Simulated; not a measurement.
## How many bands does the GW gap of CaSnO3 (Megawite) need?

Aim: see how the G0W0 gap of CaSnO3 (Megawite) on LDA moves with empty bands and screening cutoff, and what each rung costs.

Program: an electronic-structure code. Level of theory: G0W0 on LDA, plane waves, PAW. Results are calculated unless marked as measured.

## 1. The starting structure

It takes space group Pnma (No. 62, orthorhombic). Conventional cell: a = 5.681 Å, b = 7.906 Å, c = 5.532 Å, α = 90.00°, β = 90.00°, γ = 90.00°. Nearest to Ca lie 8 O at 2.34 to 2.79 Å. Nearest to Sn lie 6 O at 2.06 Å. Nearest to O lie 2 Sn at 2.06 Å and 2 Ca at 2.34 to 2.41 Å. Nearest to O lie 2 Sn at 2.06 Å and 3 Ca at 2.36 to 2.79 Å. Farther neighbours and most contacts between anions are not listed.

The cell and positions come from the Crystallography Open Database and are kept as given unless a step says otherwise. The default PAW set here is soft_2. Its files were made with PBE.

## 2. 153 empty bands, screening to 42 eV

Now the one-shot GW correction: screening in the RPA, then the self-energy of the levels asked for.

Contents of input.yaml:

```yaml
crystal:
  lattice:
    - [5.681, 0.0, 0.0]
    - [0.0, 7.906, 0.0]
    - [0.0, 0.0, 5.532]
  atoms:
    - { symbol: Ca, position: [0.0509, 0.25, 0.9869] }
    - { symbol: Ca, position: [0.9491, 0.75, 0.0131] }
    - { symbol: Ca, position: [0.4491, 0.75, 0.4869] }
    - { symbol: Ca, position: [0.5509, 0.25, 0.5131] }
    - { symbol: Sn, position: [0.5, 0.0, 0.0] }
    - { symbol: Sn, position: [0.5, 0.5, 0.0] }
    - { symbol: Sn, position: [0.0, 0.0, 0.5] }
    - { symbol: Sn, position: [0.0, 0.5, 0.5] }
    - { symbol: O, position: [0.4615, 0.25, 0.0994] }
    - { symbol: O, position: [0.5385, 0.75, 0.9006] }
    - { symbol: O, position: [0.0385, 0.75, 0.5994] }
    - { symbol: O, position: [0.9615, 0.25, 0.4006] }
    - { symbol: O, position: [0.2981, 0.0514, 0.6992] }
    - { symbol: O, position: [0.7019, 0.5514, 0.3008] }
    - { symbol: O, position: [0.2019, 0.9486, 0.1992] }
    - { symbol: O, position: [0.7981, 0.4486, 0.8008] }
    - { symbol: O, position: [0.7019, 0.9486, 0.3008] }
    - { symbol: O, position: [0.2981, 0.4486, 0.6992] }
    - { symbol: O, position: [0.7981, 0.0514, 0.8008] }
    - { symbol: O, position: [0.2019, 0.5514, 0.1992] }
kpoints:
  mp_grid: { grid: [2, 2, 2] }
hamiltonian:
  xc: lda
scf:
  occupations: { method: fixed }
gw:
  n_empty_bands: 153
  ecut_chi: 42
  qp_bands: [v4, c4]
  qp_kpoints: band_edges
  screening: { model: contour_deformation }
```

Started as:

```
$ dft run input.yaml --threads 24 --pin off --max-ram 82944MiB --backend cuda --events-out ev --progress --plain --runs-dir out --devices 1 --max-vram 78GiB
```

Numbers of over 12 decimals in the logs are rounded to 6 here.

What it wrote:

```text
GPUs: using 1 of 1 available (devices: 1).
Engine: dft, aarch64-unknown-linux-gnu
Pseudopotentials: kind: paw
Pseudopotential: Ca, paw, valence charge 10, recommended cutoff 420 eV (normal), Ca.paw
Pseudopotential: Sn, paw, valence charge 14, recommended cutoff 420 eV (normal), Sn.paw
Pseudopotential: O, paw, valence charge 6, recommended cutoff 420 eV (normal), O.paw
Functional definition: SPW92
  exchange = slater_x
  correlation = pw_c
[...]
Crystal: 20 atoms, lattice volume = 248.464 Å³
Basis set: ecut = 420 eV, 4871 PW (Γ)
Bands: 104, of which v1, the nominal top of the filled ones, is band 84 counted from 1 (83 counted from 0)
Symmetry: 8 space group operations
Space group: Pnma (ITA 62), of the structure as read, at distance tolerance 6.3e-5 Å
k-points: 8
Non-local potential: Ca, projectors of the file, l = 0: 3, l = 1: 2, l = 2: 2
Non-local potential: Sn, projectors of the file, l = 0: 2, l = 1: 2, l = 2: 2, l = 3: 2
Non-local potential: O, projectors of the file, l = 0: 2, l = 1: 2, l = 2: 1
PAW form: soft (Blöchl's): semilocal exchange-correlation on the pseudo side does not see the compensation charge
PAW frozen core: Ca, regenerated for the run's functional, and the local potential with it (the file was generated under x = pbe(κ = 0.804, μ = 0.219515), c = pbe(β = 0.066725))
PAW frozen core: Sn, regenerated for the run's functional, and the local potential with it (the file was generated under x = pbe(κ = 0.804, μ = 0.219515), c = pbe(β = 0.066725))
PAW frozen core: O, regenerated for the run's functional, and the local potential with it (the file was generated under x = pbe(κ = 0.804, μ = 0.219515), c = pbe(β = 0.066725))
PAW one-centre angular grid: Ca, 110 points (default); XC on 64 Gauss nodes
PAW one-centre angular grid: Sn, 590 points (default); XC on 64 Gauss nodes
PAW one-centre angular grid: O, 110 points (default); XC on 64 Gauss nodes
Initial density: superposition of atomic densities (neutral atoms: chi_scale 0, normalization atom), corrected by the library's trained network
Initial wavefunctions: pseudopotential atomic-orbital guess
[...]
Functional: x = slater, c = lda
SCF iter   1: F=—  HF=-37288.880539 eV  |F-HF|=—  |Δ(HF+E_count)|=         —  Δρ=1.80e-2  dr2=6.89e-1  ethr=1.77e-3  ⟨swp⟩=4.6  Hψ=2919  notcnv=0  defer=138
preconditioner: auto → Resta (q_TF=auto, 2.556 Å⁻¹)  ε∞=3.7  [insulator: Δε(μ)=2.417 eV  Ē_g=17.991 eV  n_scr=66 (ndim 8)  ℏωp=29.8 eV  f_vac=0.004  ε∞_Penn≈3.7]
SCF iter   2: F=—  HF=-37288.697528 eV  |F-HF|=—  |Δ(HF+E_count)|=   1.83e-1  Δρ=5.14e-3  dr2=2.43e-2  ethr=4.10e-4  ⟨swp⟩=2.0  Hψ=1251  notcnv=0  defer=140
SCF iter   3: F=—  HF=-37288.690241 eV  |F-HF|=—  |Δ(HF+E_count)|=   7.29e-3  Δρ=2.22e-3  dr2=6.33e-3  ethr=1.45e-5  ⟨swp⟩=2.2  Hψ=1374  notcnv=0  defer=140
SCF iter   4: F=—  HF=-37288.688667 eV  |F-HF|=—  |Δ(HF+E_count)|=   1.57e-3  Δρ=1.00e-3  dr2=1.44e-3  ethr=3.76e-6  ⟨swp⟩=1.4  Hψ=722  notcnv=0  defer=140
SCF iter   5: F=—  HF=-37288.688167 eV  |F-HF|=—  |Δ(HF+E_count)|=   5.00e-4  Δρ=2.10e-4  dr2=8.00e-5  ethr=8.54e-7  ⟨swp⟩=2.0  Hψ=876  notcnv=0  defer=140
SCF iter   6: F=—  HF=-37288.688148 eV  |F-HF|=—  |Δ(HF+E_count)|=   1.95e-5  Δρ=2.64e-5  dr2=1.37e-6  ethr=4.76e-8  ⟨swp⟩=3.0  Hψ=1601  notcnv=0  defer=130
SCF iter   7: F=—  HF=-37288.688148 eV  |F-HF|=—  |Δ(HF+E_count)|=   2.51e-7  Δρ=7.60e-6  dr2=1.38e-7  ethr=5.95e-11  ⟨swp⟩=16.0  Hψ=5119  notcnv=0
SCF iter   8: F=-37288.688147 eV  HF=-37288.688148 eV  |F-HF|=5.85e-8  |Δ(HF+E_count)|=   1.28e-8  Δρ=5.56e-6  dr2=6.57e-8  ethr=5.95e-11  ⟨swp⟩=3.0  Hψ=1764  notcnv=0
SCF 1 converged in 8 iterations: F = -37288.688147 eV  dr2 = 6.57e-8
  greatest PAW one-centre occupation: 0.997 electrons in one spin orbital (limit 2), on the Sn atom at site 4 (counted from 0), in its partial waves of l = 2
[...]
NSCF: frozen V_eff on 8 k-points
[...]
SCF converged after 8 iterations
[...]
0    88     14.6077    -8.9204    -4.4052   -15.5367  0.8163    16.9312    16.8188  root ?
     1    81      8.0150   -26.0567     4.9399   -20.8902  0.7592     7.7876     7.7885  root
     1    82      8.0150   -26.0567     4.9399   -20.8902  0.7592     7.7876     7.7885  root
     1    83      8.2107   -25.9489     5.1450   -20.4838  0.7566     7.8888     7.8906  root
     1    84      8.2107   -25.9489     5.1450   -20.4838  0.7566     7.8888     7.8906  root
     1    85     12.7145   -14.6396    -3.3094   -19.8827  0.8106    14.7097    14.6482  root
     1    86     12.7145   -14.6396    -3.3094   -19.8827  0.8106    14.7097    14.6482  root
     1    87     14.4087   -13.9277    -3.9362   -19.9859  0.7996    16.6266    16.5307  root
     1    88     14.4087   -13.9277    -3.9362   -19.9859  0.7996    16.6266    16.5307  root
     2    81      8.1448   -25.7422     5.1511   -20.2779  0.7555     7.8298     7.8316  root
     2    82      8.1448   -25.7422     5.1511   -20.2779  0.7555     7.8298     7.8316  root
     2    83      8.1533   -25.8241     5.0176   -20.5307  0.7583     7.8762     7.8775  root
     2    84      8.1533   -25.8241     5.0176   -20.5307  0.7583     7.8762     7.8775  root
     2    85     11.9347   -15.2179    -2.9366   -19.9333  0.8111    13.7587    13.7136  root
     2    86     11.9347   -15.2179    -2.9366   -19.9333  0.8111    13.7587    13.7136  root
     2    87     14.8571    -8.7482    -4.4283   -15.3243  0.8160    17.1050    17.0049  root ?
     2    88     14.8571    -8.7482    -4.4283   -15.3243  0.8160    17.1050    17.0049  root ?
     3    81      8.1260   -25.8987     4.9617   -20.6837  0.7587     7.8715     7.8726  root
     3    82      8.1260   -25.8987     4.9617   -20.6837  0.7587     7.8715     7.8726  root
     3    83      8.1675   -25.8985     5.1650   -20.4111  0.7562     7.8432     7.8451  root
     3    84      8.1675   -25.8985     5.1650   -20.4111  0.7562     7.8432     7.8451  root
     3    85     13.2671   -14.0617    -3.5848   -19.6433  0.8084    15.3378    15.2639  root
     3    86     13.2671   -14.0617    -3.5848   -19.6433  0.8084    15.3378    15.2639  root
     3    87     13.4019   -14.2955    -3.5988   -19.9125  0.8082    15.5011    15.4200  root
     3    88     13.4019   -14.2955    -3.5988   -19.9125  0.8082    15.5011    15.4200  root
     4    81      8.0765   -26.2175     4.9156   -21.0696  0.7607     7.8433     7.8442  root
     4    82      8.0765   -26.2175     4.9156   -21.0696  0.7607     7.8433     7.8442  root
[...]
4    87     14.5151   -13.7153    -4.0448   -19.9179  0.7990    16.7817    16.6729  root ?
     4    88     14.5151   -13.7153    -4.0448   -19.9179  0.7990    16.7817    16.6729  root ?
[...]
5    87     15.1728    -8.5594    -4.4843   -15.2629  0.8120    17.5097    17.3921  root ?
     5    88     15.1728    -8.5594    -4.4843   -15.2629  0.8120    17.5097    17.3921  root ?
[...]
7    81      8.1658   -26.0038     5.0295   -20.6913  0.7581     7.8814     7.8827  root
     7    82      8.1658   -26.0038     5.0295   -20.6913  0.7581     7.8814     7.8827  root
     7    83      8.1658   -26.0038     5.0295   -20.6913  0.7581     7.8814     7.8827  root
     7    84      8.1658   -26.0038     5.0295   -20.6913  0.7581     7.8814     7.8827  root
     7    85     14.1247   -14.7307    -3.7364   -20.6067  0.7974    16.3531    16.2642  root
     7    86     14.1247   -14.7307    -3.7364   -20.6067  0.7974    16.3531    16.2642  root
     7    87     14.1247   -14.7307    -3.7364   -20.6067  0.7974    16.3531    16.2642  root
     7    88     14.1247   -14.7307    -3.7364   -20.6067  0.7974    16.3531    16.2642  root
```

Wall time 3.3 s (1 × NVIDIA GB200 (shared by 2 runs) with 24 threads of Arm Neoverse V2, shared host); peak memory 1.4 GiB.

Numbers from this step:

```yaml
bands_summed: 237
rpa_eps_infinity_on_this_mesh_eigenvalues: 4.433, 4.434, 4.633
plane_waves_in_the_screening_matrix: 147
q_points_in_the_mesh: 8
g0w0_gap_on_the_mesh: 4.253 eV
k_of_the_valence_top: -0.5, 0, -0.5
k_of_the_conduction_bottom: 0, 0, 0
starting_gap_on_the_mesh: 2.523 eV
z_at_the_valence_top: 0.7595
z_at_the_conduction_bottom: 0.8132
least_direct_g0w0_gap_on_the_computed_points: 4.330 eV
```

The gap on the mesh goes from 2.52 eV to 4.25 eV, a correction of +1.73 eV. Between the two edge states, bare exchange in place of the xc potential would open the gap by 9.21 eV, and correlation takes back 7.48 eV.

## 3. 434 empty bands, screening to 84 eV

Another rung: the empty bands reach about as high as the screening cutoff, so the two stay in balance.

input.yaml, as its differences from that of step 2:

```diff
@@ -33,4 +33,4 @@
 gw:
-  n_empty_bands: 153
-  ecut_chi: 42
+  n_empty_bands: 434
+  ecut_chi: 84
   qp_bands: [v4, c4]
```

What it wrote:

```text
GPUs: using 1 of 1 available (devices: 1).
[...]
Crystal: 20 atoms, lattice volume = 248.464 Å³
Basis set: ecut = 420 eV, 4871 PW (Γ)
Bands: 104, of which v1, the nominal top of the filled ones, is band 84 counted from 1 (83 counted from 0)
Symmetry: 8 space group operations
[...]
k-points: 8
[...]
SCF iter   1: F=—  HF=-37288.880539 eV  |F-HF|=—  |Δ(HF+E_count)|=         —  Δρ=1.80e-2  dr2=6.89e-1  ethr=1.77e-3  ⟨swp⟩=4.6  Hψ=2919  notcnv=0  defer=138
[...]
SCF iter   8: F=-37288.688147 eV  HF=-37288.688148 eV  |F-HF|=5.85e-8  |Δ(HF+E_count)|=   1.28e-8  Δρ=5.56e-6  dr2=6.57e-8  ethr=5.95e-11  ⟨swp⟩=3.0  Hψ=1764  notcnv=0
SCF 1 converged in 8 iterations: F = -37288.688147 eV  dr2 = 6.57e-8
[...]
NSCF: frozen V_eff on 8 k-points
[...]
SCF converged after 8 iterations
[...]
0    88     14.6077    -8.9204    -4.7437   -15.5367  0.8118    16.5449    16.4804  root
     1    81      8.0150   -26.0567     4.7804   -20.8902  0.7518     7.6265     7.6290  root
     1    82      8.0150   -26.0567     4.7804   -20.8902  0.7518     7.6265     7.6290  root
     1    83      8.2107   -25.9489     5.0051   -20.4838  0.7497     7.7471     7.7507  root
     1    84      8.2107   -25.9489     5.0051   -20.4838  0.7497     7.7471     7.7507  root
     1    85     12.7145   -14.6396    -3.7077   -19.8827  0.8030    14.2813    14.2500  root
     1    86     12.7145   -14.6396    -3.7077   -19.8827  0.8030    14.2813    14.2500  root
     1    87     14.4087   -13.9277    -4.3553   -19.9859  0.7923    16.1604    16.1116  root
[...]
7    85     14.1247   -14.7307    -4.1589   -20.6067  0.7897    15.8930    15.8418  root
     7    86     14.1247   -14.7307    -4.1589   -20.6067  0.7897    15.8930    15.8418  root
     7    87     14.1247   -14.7307    -4.1589   -20.6067  0.7897    15.8930    15.8418  root
     7    88     14.1247   -14.7307    -4.1589   -20.6067  0.7897    15.8930    15.8418  root
```

The job ended after 4.8 s (1 × NVIDIA GB200 (shared by 2 runs) with 24 threads; peak memory 1.9 GiB; 14 s of CPU time).

This step gave:

```
bands summed                                 : 518
RPA ε∞ on this mesh (eigenvalues)            : 4.422, 4.430, 4.619
plane waves in the screening matrix          : 427
q-points in the mesh                         : 8
G0W0 gap on the mesh                         : 4.112 eV
k of the valence top                         : -0.5, 0, -0.5
k of the conduction bottom                   : 0, 0, 0
starting gap on the mesh                     : 2.523 eV
Z at the valence top                         : 0.7519
Z at the conduction bottom                   : 0.8047
least direct G0W0 gap on the computed points : 4.205 eV
```

Against the run with 2×2×2 mesh, 153 empty bands, screening to 42 eV, the gap moves by −0.14 eV.

## 4. 934 empty bands, screening to 140 eV

input.yaml, as its differences from that of step 3:

```diff
@@ -33,4 +33,4 @@
 gw:
-  n_empty_bands: 434
-  ecut_chi: 84
+  n_empty_bands: 934
+  ecut_chi: 140.0
   qp_bands: [v4, c4]
```

What it wrote:

```text
GPUs: using 1 of 1 available (devices: 1).
[...]
Crystal: 20 atoms, lattice volume = 248.464 Å³
Basis set: ecut = 420 eV, 4871 PW (Γ)
Bands: 104, of which v1, the nominal top of the filled ones, is band 84 counted from 1 (83 counted from 0)
Symmetry: 8 space group operations
[...]
k-points: 8
[...]
1    86     12.7145   -14.6396    -3.9937   -19.8827  0.7990    13.9820    13.9639  root
     1    87     14.4087   -13.9277    -4.6659   -19.9859  0.7888    15.8401    15.8011  root
[...]
7    85     14.1247   -14.7307    -4.4647   -20.6067  0.7859    15.5629    15.5360  root
     7    86     14.1247   -14.7307    -4.4647   -20.6067  0.7859    15.5629    15.5360  root
     7    87     14.1247   -14.7307    -4.4647   -20.6067  0.7859    15.5629    15.5360  root
     7    88     14.1247   -14.7307    -4.4647   -20.6067  0.7859    15.5629    15.5360  root
[key lines of the parts left out:]
SCF converged after 8 iterations
```

Elapsed: 11 s, on 1 × NVIDIA GB200 (shared by 2 runs) with 24 threads; peak memory 2.9 GiB; 34 s of CPU time.

Numbers from this step:

```
bands summed                                 : 1018
RPA ε∞ on this mesh (eigenvalues)            : 4.365, 4.366, 4.555
plane waves in the screening matrix          : 943
G0W0 gap on the mesh                         : 4.135 eV
k of the valence top                         : -0.5, 0, -0.5
k of the conduction bottom                   : 0, 0, 0
starting gap on the mesh                     : 2.523 eV
least direct G0W0 gap on the computed points : 4.228 eV
```

Against the run with 2×2×2 mesh, 434 empty bands, screening to 84 eV, the gap moves by +0.02 eV.

(Continued in part 2 of 2.)

[Paths, hosts, dates, memory and timing lines, banners, echoed tables and standing remarks are left out of the program output.]

[Logs are printed without paths, hosts, clocks, repeated set-up lines and the standing remarks that a program may print on its own settings, such as how far it seeks lower states.]

[Runs of the session that timed out or met a known fault of the program may be left out.]

[Cells called generated may have been cut or substituted from an entry of the Crystallography Open Database or the Materials Project.]

[Hosts, paths, dates, database ids (printed as entryN), source tags and the programs' standing remarks are cut or masked in the printed files.]
